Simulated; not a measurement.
# Quasi-harmonic thermodynamics of Mg3Sb2 (P-3m1)

Aim: the lattice, expansion, heat capacity and bulk modulus of Mg3Sb2 as it warms.

Method: DFT PBE, scalar-relativistic, plane waves, PAW; PAW set soft_1.

The database entry behind the starting cell differs from later determinations by our own check (about 0.5 % long), so it need not match the best structure at ambient conditions.

**1. The starting structure**

The structure is trigonal, space group P-3m1 (No. 164). The conventional cell has a = 4.582 Å, b = 4.582 Å, c = 7.244 Å, α = 90.00°, β = 90.00°, γ = 120.00°. Nearest to Mg lie 4 Sb at 2.82 to 2.86 Å. Nearest to Mg lie 6 Sb at 3.15 Å. Sb has 7 Mg at 2.82 to 3.15 Å nearest. Farther neighbours are not listed.

**2. Probe on a coarse mesh**

A cheap single point shows whether the cell is a metal or an insulator and how far it is from rest; that sets the k-mesh and the occupations of what follows.

The input, input.yaml:

```yaml
crystal:
  lattice:
    - [4.582, 0.0, 0.0]
    - [-2.291, 3.9681284001, 0.0]
    - [0.0, 0.0, 7.244]
  atoms:
    - { symbol: Mg, position: [0.3333333333, 0.6666666667, 0.63] }
    - { symbol: Mg, position: [0.6666666667, 0.3333333333, 0.37] }
    - { symbol: Mg, position: [0.0, 0.0, 0.0] }
    - { symbol: Sb, position: [0.3333333333, 0.6666666667, 0.235] }
    - { symbol: Sb, position: [0.6666666667, 0.3333333333, 0.765] }
kpoints:
  mp_grid: { grid: [6, 6, 4] }
hamiltonian:
  xc: pbe
  pseudopotentials: { kind: paw, paw: { folder: soft_1 } }
scf:
  occupations: { method: gaussian, width: 0.1 }
  lower_state_search: "off"
output:
  forces: true
  stress: true
  eigenvalues: true
```

On the command line:

```sh
dft run input.yaml --threads 8 --pin off --max-ram 16384MiB --backend cpu --events-out ev --progress --plain --runs-dir out
```

Numbers of over 12 decimals in the logs are rounded to 6 here.

The program printed:

```text
Engine: dft, aarch64-unknown-linux-gnu
Pseudopotentials: kind: paw
Pseudopotential: Mg, paw, valence charge 10, recommended cutoff 420 eV (normal), soft_1/Mg.paw
Pseudopotential: Sb, paw, valence charge 15, recommended cutoff 420 eV (normal), soft_1/Sb.paw
Functional definition: PBE
  parameter kappa = 0.804
  parameter beta = 0.066725
  exchange = pbe_x(kappa = kappa, mu = beta*pi^2/3)
  correlation = pbe_c(beta = beta)
Crystal: 5 atoms, lattice volume = 131.710 Å³
Basis set: ecut = 420 eV, 2599 PW (Γ), exchange–correlation on 64×64×100 points (8 copies of the dense FFT grid, shifted against one another)
Bands: 36, of which v1, the nominal top of the filled ones, is band 30 counted from 1 (29 counted from 0)
Symmetry: 12 space group operations
Space group: P-3m1 (ITA 164), of the structure as read, at distance tolerance 5.1e-5 Å
k-points: 24 of 144
Non-local potential: Mg, projectors of the file, l = 0: 3, l = 1: 2, l = 2: 1
Non-local potential: Sb, projectors of the file, l = 0: 2, l = 1: 2, l = 2: 2, l = 3: 1
PAW form: soft (Blöchl's): semilocal exchange-correlation on the pseudo side does not see the compensation charge
PAW one-centre angular grid: Mg, 110 points (default); XC on 64 Gauss nodes
PAW one-centre angular grid: Sb, 590 points (default); XC on 64 Gauss nodes
Initial density: superposition of atomic densities (chi_scale 0.1, normalization cell, long waves kept (reshape's long-wave potential 0.05 eV rms))
Initial wavefunctions: pseudopotential atomic-orbital guess
Functional: x = pbe(κ = 0.804, μ = 0.219515), c = pbe(β = 0.066725)
SCF iter   1: F=—  HF=-18742.524532 eV  |F-HF|=—  |Δ(HF+E_count)|=         —  Δρ=2.91e-2  dr2=1.35e0  ethr=3.10e-3  ⟨swp⟩=8.1  Hψ=4022  notcnv=0
preconditioner: auto → Resta (q_TF=auto, 2.393 Å⁻¹)  ε∞=4.3  [insulator: Δε(μ)=0.226 eV  Ē_g=7.153 eV  σ=0.100 eV  W_gap=0.88  n_scr=34 (ndim 8)  ℏωp=12.9 eV  f_vac=0.003  D(μ)=0.06/eV (n_scr^D=0)  ε∞_Penn≈4.3]
SCF iter   2: F=—  HF=-18742.340596 eV  |F-HF|=—  |Δ(HF+E_count)|=   1.84e-1  Δρ=1.48e-2  dr2=2.53e-1  ethr=2.24e-3  ⟨swp⟩=4.0  Hψ=1796  notcnv=0  defer=34
SCF iter   3: F=—  HF=-18742.386567 eV  |F-HF|=—  |Δ(HF+E_count)|=   4.60e-2  Δρ=4.77e-3  dr2=3.26e-2  ethr=4.22e-4  ⟨swp⟩=2.2  Hψ=1069  notcnv=0  defer=34
SCF iter   4: F=—  HF=-18742.394772 eV  |F-HF|=—  |Δ(HF+E_count)|=   8.21e-3  Δρ=7.04e-4  dr2=8.61e-4  ethr=5.44e-5  ⟨swp⟩=2.0  Hψ=1004  notcnv=0  defer=34
SCF iter   5: F=—  HF=-18742.395378 eV  |F-HF|=—  |Δ(HF+E_count)|=   6.05e-4  Δρ=1.99e-4  dr2=9.08e-5  ethr=1.43e-6  ⟨swp⟩=2.5  Hψ=1438  notcnv=0  defer=10
automatic band count: iteration 5 solves 35 bands in place of 36: the levels show a gap, and the empty bands left out lie too high to hold charge; the band table lists the bands solved (type scf.n_extra_bands for more)
SCF iter   6: F=—  HF=-18742.395418 eV  |F-HF|=—  |Δ(HF+E_count)|=   3.98e-5  Δρ=7.12e-5  dr2=1.37e-5  ethr=1.51e-7  ⟨swp⟩=2.0  Hψ=1498  notcnv=0  defer=10
SCF iter   7: F=—  HF=-18742.395436 eV  |F-HF|=—  |Δ(HF+E_count)|=   1.85e-5  Δρ=1.92e-5  dr2=8.29e-7  ethr=2.28e-8  ⟨swp⟩=2.0  Hψ=1023  notcnv=0  defer=10
SCF iter   8: F=-18742.395437 eV  HF=-18742.395437 eV  |F-HF|=7.26e-9  |Δ(HF+E_count)|=   1.06e-6  Δρ=4.90e-6  dr2=3.80e-8  ethr=1.67e-10  ⟨swp⟩=9.0  Hψ=3910  notcnv=0
SCF 1 converged in 8 iterations: F = -18742.395437 eV  dr2 = 3.80e-8
  greatest PAW one-centre occupation: 1.000 electrons in one spin orbital (limit 2), on the Mg atom at site 1 (counted from 0), in its partial waves of l = 0
SCF converged after 8 iterations
Free energy (F): -18742.395437 eV
Harris-Foulkes:  -18742.395437 eV  (|F-HF|=7.26e-9)
Internal energy: -18742.395301 eV  (E = F + TS)
E sigma→0 (E₀):  -18742.395369 eV
Entropy (-TS):   -0.000136 eV (-0.027 meV/atom)
Fermi energy:    7.400612 eV
--- Per-component energies (eV) ---
  E_band       = -1428.839332
  E_kinetic    = 538.311261
  E_local      = -8595.922083  (includes V_loc(G=0)·N_el)
  E_nonlocal   = 1368.873605
  E_hartree    = 3201.181061
  E_xc         = -275.729305
  E_vxc        = -282.623420  (∫ρ·V_xc dr)
  E_paw        = -9998.679424  (= ΣΔE_a)
  E_vpaw       = -859.826160  (= ΣTr[D̂ρ^β])
  E_aug_tail   = -0.000191  (compensation charges beyond the density's cutoff)
  E_ewald      = -4980.430225
  E_smearing   = -0.000136  (= −TS)
  E_closure    = 0.000000  (closes the sum)
  Σ components = -18742.395437   (vs F -18742.395437, Δ=0.00e0)
--- Forces (eV/Å), atoms counted from 1 ---
  atom   1  Mg    -0.00000000    -0.00000000     0.15363074
  atom   2  Mg    -0.00000000     0.00000000    -0.15363074
  atom   3  Mg     0.00000000    -0.00000000     0.00000000
  atom   4  Sb    -0.00000000     0.00000000    -0.47634778
  atom   5  Sb     0.00000000    -0.00000000     0.47634778
  max |Σ_I F_I| component: 5.55e-17 eV/Å
--- Stress (GPa, compression-positive) ---
        0.688530       0.000000      -0.000000
        0.000000       0.688530       0.000000
       -0.000000       0.000000       1.326053
  P = ⅓ Tr σ = 0.9010 GPa (9.010 kbar)
--- Band table (eV; the first three rows and the last of 24) ---
  k-point 0: bands = [... 26 lower, 6.2381, 6.9517, 6.9517, 7.2663, 8.4347, 8.6131, 10.4246, 10.4246, ... 1 higher]
  k-point 1: bands = [... 26 lower, 6.3291, 6.3291, 6.8503, 6.8503, 8.7646, 9.2372, 10.2158, 10.2158, ... 1 higher]
  k-point 2: bands = [... 26 lower, 6.4998, 6.4998, 6.6674, 6.6674, 9.1431, 9.2273, 10.1129, 10.1129, ... 1 higher]
  k-point 23: bands = [... 26 lower, 3.4650, 3.9739, 6.3283, 6.3283, 9.2207, 9.2207, 9.7588, 9.9284, ... 1 higher]
```

Run time: 0.84 s. Hardware: 8 threads of Arm Neoverse V2, shared host; peak memory 0.53 GiB.

In the SCF lines HF is the Harris–Foulkes energy and dr2 the Hartree energy of the density residual, in eV; the loop may stop once dr2 is under the threshold and the program's other checks hold. Hψ counts applications of the Hamiltonian.

This step gave:

```yaml
pressure: 0.9010 GPa
volume_per_atom: 26.34 Å³/atom
gap_on_the_k_mesh: 0.2890 eV
```

Force by atom:

| atom | x (eV/Å) | y (eV/Å) | z (eV/Å) | size |
| --- | --- | --- | --- | --- |
| Mg1 | 0.000 | 0.000 | 0.154 | 0.154 |
| Mg2 | 0.000 | 0.000 | -0.154 | 0.154 |
| Mg3 | 0.000 | 0.000 | 0.000 | 0.000 |
| Sb4 | 0.000 | 0.000 | -0.476 | 0.476 |
| Sb5 | 0.000 | 0.000 | 0.476 | 0.476 |

The start is under 0.90 GPa at this level and looks like an insulator or semiconductor on this mesh.

**3. Relaxation**

The vibrations must be taken about the equilibrium of this functional, not about the starting cell, so the structure is relaxed.

input.yaml, the sections that differ from step 2:

```yaml
kpoints:
  mp_grid: { grid: [9, 9, 6] }
scf:
  occupations: { method: gaussian, width: 0.01 }
  lower_state_search: "off"
relax:
  adjacent_minimum: "off"
  f_tol: 0.005
  max_steps: 80
  cell: { stress_tol: 0.05 }
# crystal, hamiltonian, output: as in step 2
```

The program printed:

```text
[...]
Crystal: 5 atoms, lattice volume = 131.710 Å³
Basis set: ecut = 420 eV, 2599 PW (Γ), exchange–correlation on 64×64×100 points (8 copies of the dense FFT grid, shifted against one another)
Bands: 36, of which v1, the nominal top of the filled ones, is band 30 counted from 1 (29 counted from 0)
Symmetry: 12 space group operations
[...]
k-points: 62 of 486
[...]
SCF iter   1: F=—  HF=-18742.537979 eV  |F-HF|=—  |Δ(HF+E_count)|=         —  Δρ=2.91e-2  dr2=1.34e0  ethr=3.10e-3  ⟨swp⟩=8.2  Hψ=10645  notcnv=0
[...]
SCF iter   8: F=-18742.407754 eV  HF=-18742.407754 eV  |F-HF|=1.88e-8  |Δ(HF+E_count)|=   1.03e-6  Δρ=4.13e-6  dr2=2.62e-8  ethr=1.67e-10  ⟨swp⟩=11.8  Hψ=10980  notcnv=0
SCF 1 converged in 8 iterations: F = -18742.407754 eV  dr2 = 2.62e-8
[...]
relax step   1: F+E_penalty+E_count = -18742.40775418 eV  Δ(F+E_penalty+E_count) = +0.000e0 eV  max|allowed force component| = 4.783e-1 eV/Å  Δτ_max = 0.0000 Å  P = +0.902 GPa  Ω = 131.710 Å³  (8 SCF iters, dr2 threshold 1.00e-7 eV, accepted)
Crystal: 5 atoms, lattice volume = 133.590 Å³
Basis set: ecut = 420 eV, 2659 PW (Γ), exchange–correlation on 64×64×100 points (8 copies of the dense FFT grid, shifted against one another)
[...]
iter 1 solved again at ethr=4.31e-5 eV; its pass at ethr=3.10e-3 eV (dr2=2.59e-2 eV) is discarded
[...]
SCF iter   6: F=-18742.418468 eV  HF=-18742.418467 eV  |F-HF|=1.99e-7  |Δ(HF+E_count)|=   1.33e-6  Δρ=9.15e-6  dr2=2.09e-7  ethr=8.33e-10  ⟨swp⟩=7.1  Hψ=10680  notcnv=0
SCF 2 converged in 6 iterations: F = -18742.418468 eV  dr2 = 2.09e-7
relax step   2: F+E_penalty+E_count = -18742.41846753 eV  Δ(F+E_penalty+E_count) = -1.071e-2 eV  max|allowed force component| = 3.684e-1 eV/Å  Δτ_max = 0.1296 Å  P = -0.456 GPa  Ω = 133.590 Å³  energy of the carried Pulay correction = -1.050e-4 eV  (6 SCF iters, dr2 threshold 5.00e-7 eV, accepted)
Crystal: 5 atoms, lattice volume = 133.148 Å³
Basis set: ecut = 420 eV, 2647 PW (Γ), exchange–correlation on 64×64×100 points (8 copies of the dense FFT grid, shifted against one another)
[...]
SCF iter   5: F=-18742.444656 eV  HF=-18742.444656 eV  |F-HF|=3.44e-7  |Δ(HF+E_count)|=   2.00e-6  Δρ=1.26e-5  dr2=3.81e-7  ethr=8.33e-10  ⟨swp⟩=5.2  Hψ=10814  notcnv=0
SCF 3 converged in 5 iterations: F = -18742.444656 eV  dr2 = 3.81e-7
relax step   3: F+E_penalty+E_count = -18742.44465634 eV  Δ(F+E_penalty+E_count) = -2.619e-2 eV  max|allowed force component| = 2.870e-2 eV/Å  Δτ_max = 0.0584 Å  P = -0.063 GPa  Ω = 133.148 Å³  energy of the carried Pulay correction = -8.042e-5 eV  (5 SCF iters, dr2 threshold 5.00e-7 eV, accepted)
[...]
relax step   4: F+E_penalty+E_count = -18742.44483384 eV  Δ(F+E_penalty+E_count) = -1.775e-4 eV  max|allowed force component| = 3.979e-3 eV/Å  Δτ_max = 0.0044 Å  P = +0.020 GPa  Ω = 132.950 Å³  energy of the carried Pulay correction = -6.940e-5 eV  (5 SCF iters, dr2 threshold 5.15e-8 eV, accepted)
[...]
SCF iter   6: F=-18742.444905 eV  HF=-18742.444905 eV  |F-HF|=7.28e-12  |Δ(HF+E_count)|=  7.28e-12  Δρ=4.53e-8  dr2=7.72e-12  ethr=1.00e-12  ⟨swp⟩=4.0  Hψ=7237  notcnv=0
SCF 5 converged in 6 iterations: F = -18742.444905 eV  dr2 = 7.72e-12
relax step   5: F+E_penalty+E_count = -18742.44490463 eV  Δ(F+E_penalty+E_count) = -7.079e-5 eV  max|allowed force component| = 3.969e-3 eV/Å  Δτ_max = 0.0000 Å  P = +0.019 GPa  Ω = 132.950 Å³  stress off target by 2.60e-2 GPa  SCF on the basis re-selected at this cell (its energy is not comparable with the rows above)  (6 SCF iters)
basis re-selected at this cell: Δ(F+E_penalty+E_count) = -7.079e-5 eV, ΔP = -0.000 GPa vs the last step (what re-selecting the basis moved, of the pressure what is left beyond the Pulay correction that the steps carried, after the strain that the cell walked since its last selection, with what the two solves' SCF thresholds leave and, on support functions, any second-order correction that the steps lacked; it is no m [...]
SCF converged after 6 iterations
Free energy (F): -18742.444905 eV
[...]
Internal energy: -18742.444905 eV  (E = F + TS)
E sigma→0 (E₀):  -18742.444905 eV
Fermi energy:    7.305334 eV
[...]
--- Forces (eV/Å), atoms counted from 1 ---
  atom   1  Mg    -0.00000000     0.00000000     0.00395618
  atom   2  Mg     0.00000000    -0.00000000    -0.00395618
  atom   3  Mg    -0.00000000     0.00000000     0.00000000
  atom   4  Sb     0.00000000     0.00000000     0.00396881
  atom   5  Sb    -0.00000000     0.00000000    -0.00396881
  max |Σ_I F_I| component: 4.63e-18 eV/Å
--- Stress (GPa, compression-positive) ---
        0.025964       0.000000       0.000000
        0.000000       0.025964       0.000000
        0.000000       0.000000       0.006445
  P = ⅓ Tr σ = 0.0195 GPa (0.195 kbar)
--- Band table (eV; the first three rows and the last of 62) ---
  k-point 0: bands = [... 26 lower, 6.1774, 6.8655, 6.8655, 7.2468, 8.2718, 8.4517, 10.3080, 10.3080, ... 2 higher]
  k-point 1: bands = [... 26 lower, 6.2199, 6.4694, 6.8184, 6.8184, 8.5214, 8.8441, 10.1738, 10.1738, ... 2 higher]
  k-point 2: bands = [... 26 lower, 6.3390, 6.3390, 6.6888, 6.6888, 8.7354, 9.2064, 10.0122, 10.0122, ... 2 higher]
  k-point 61: bands = [... 26 lower, 3.3094, 3.9943, 6.2784, 6.2784, 9.0090, 9.0090, 9.7644, 9.7902, ... 2 higher]
--- Relaxed structure (4 steps of the walk, 4 accepted, 1 SCFs on fresh bases) ---
  F+E_penalty+E_count = -18742.44490463 eV   max|allowed force component| = 3.969e-3 eV/Å   (the final SCF, on the basis selected at the relaxed cell)
  cell:  # Å, volume = 132.9498 Å³
    - [4.594136, 0.0, 3.956132707515693e-18]
    - [-2.297068, 3.978638, -1.978066353757847e-18]
    - [6.254523206763247e-18, 0, 7.273602]
  atoms:
    - { symbol: Mg, position: [0.333333, 0.666667, 0.631987] }
    - { symbol: Mg, position: [0.666667, 0.333333, 0.368013] }
    - { symbol: Mg, position: [0, 0, -7.663052351084737e-19] }
    - { symbol: Sb, position: [0.333333, 0.666667, 0.225619] }
    - { symbol: Sb, position: [0.666667, 0.333333, 0.774381] }
```

Elapsed: 9.3 s, on 8 threads; peak memory 0.67 GiB.

The steps of the relaxation:

| step | energy less that of the first step (eV) | largest force component (eV/Å) | pressure (GPa) | volume (Å³) |
| --- | --- | --- | --- | --- |
| 1 | 0.0000 | 0.4783 | 0.90 | 131.71 |
| 2 | -0.0107 | 0.3684 | -0.46 | 133.59 |
| 3 | -0.0369 | 0.0287 | -0.06 | 133.15 |
| 4 | -0.0371 | 0.0040 | 0.02 | 132.95 |
| 5* | -0.0372 | 0.0040 | 0.02 | 132.95 |

Relaxation steps marked * repeat the geometry before them on a plane-wave basis chosen anew for their cell, so energy and pressure can jump there.

Forces are held to the 12 operations that the run works with; a distortion that breaks them can't arise in this run.

| conventional cell, symmetrised | before | after | change |
| --- | --- | --- | --- |
| a (Å) | 4.582 | 4.594 | +0.3 % |
| b (Å) | 4.582 | 4.594 | +0.3 % |
| c (Å) | 7.244 | 7.274 | +0.4 % |
| volume (Å³/atom) | 26.34 | 26.59 | +0.9 % |

The atoms that moved most (Å, as changes of fractional coordinates times the final cell):

```
atom     dx     dy      dz  length
 Sb5  0.000  0.000   0.068   0.068
 Sb4  0.000  0.000  -0.068   0.068
 Mg1  0.000  0.000   0.014   0.014
 Mg2  0.000  0.000  -0.014   0.014
```

Final coordinates:

```xyz
5
Lattice="4.5941 0.0000 0.0000 -2.2971 3.9786 0.0000 0.0000 0.0000 7.2736" Properties=species:S:1:pos:R:3 pbc="T T T"
Mg    0.0000    2.6524    4.5968
Mg    2.2971    1.3262    2.6768
Mg    0.0000    0.0000    0.0000
Sb    0.0000    2.6524    1.6411
Sb    2.2971    1.3262    5.6325
```

This step gave:

* pressure: 0.01946 GPa
* gap on the k-mesh: 0.1185 eV
* volume per atom: 26.59 Å³/atom

The relaxation ends with a largest force component of 0.0040 eV/Å and a pressure of 0.02 GPa.

**4. Relaxing to small residual forces and stress**

The thresholds are tightened for a last relaxation ahead of the phonons, and where mesh or smearing change with them the cell follows.

input.yaml, the sections that differ from step 3:

```yaml
crystal:
  lattice:
    - [4.5941355871, 0.0, 0.0]
    - [-2.2970677935, 3.9786381268, 0.0]
    - [0.0, 0.0, 7.2736021921]
  atoms:
    - { symbol: Mg, position: [0.3333333333, 0.6666666667, 0.6319872917] }
    - { symbol: Mg, position: [0.6666666667, 0.3333333333, 0.3680127083] }
    - { symbol: Mg, position: [0.0, 0.0, 0.0] }
    - { symbol: Sb, position: [0.3333333333, 0.6666666667, 0.2256187785] }
    - { symbol: Sb, position: [0.6666666667, 0.3333333333, 0.7743812215] }
kpoints:
  mp_grid: { grid: [10, 10, 6] }
relax:
  adjacent_minimum: "off"
  f_tol: 0.001
  max_steps: 60
  cell: { stress_tol: 0.01 }
# hamiltonian, scf, output: as in step 3
```

The program printed:

```text
[...]
Crystal: 5 atoms, lattice volume = 132.950 Å³
Basis set: ecut = 420 eV, 2647 PW (Γ), exchange–correlation on 64×64×100 points (8 copies of the dense FFT grid, shifted against one another)
Bands: 36, of which v1, the nominal top of the filled ones, is band 30 counted from 1 (29 counted from 0)
Symmetry: 12 space group operations
[...]
k-points: 72 of 600
[...]
cell:  # Å, volume = 133.0269 Å³
    - [4.595568, -2.8876418133525e-11, 0]
    - [-2.297784, 3.979878, 0]
    - [0, 0, 7.273283]
  atoms:
    - { symbol: Mg, position: [0.333333, 0.666667, 0.632187] }
    - { symbol: Mg, position: [0.666667, 0.333333, 0.367813] }
    - { symbol: Mg, position: [0, 0, 0] }
    - { symbol: Sb, position: [0.333333, 0.666667, 0.225741] }
    - { symbol: Sb, position: [0.666667, 0.333333, 0.774259] }
[key lines of the parts left out:]
SCF converged after 7 iterations
Free energy (F): -18742.445481 eV
Fermi energy:    7.296019 eV
P = ⅓ Tr σ = -0.0009 GPa (-0.009 kbar)
```

Elapsed: 8.5 s, on 8 threads; peak memory 0.69 GiB; 63 s of CPU time.

Little changed from the start: no atom moved by 0.005 Å and no cell edge by 0.1 %.

Numbers from this step:

```
pressure          : -9.06e-4 GPa
gap on the k-mesh : 0.1082 eV
volume per atom   : 26.61 Å³/atom
```

The residual pressure is -9.1e-4 GPa, small enough for phonons.

[end of part 1 of 2]

[Logs are printed without paths, hosts, clocks, repeated set-up lines and the standing remarks that a program may print on its own settings, such as how far it seeks lower states.]

[Hosts, paths, dates, database ids (printed as entryN), source tags and the programs' standing remarks are cut or masked in the printed files.]

[A step with changed settings may run another functional than the one named; its input shows which.]
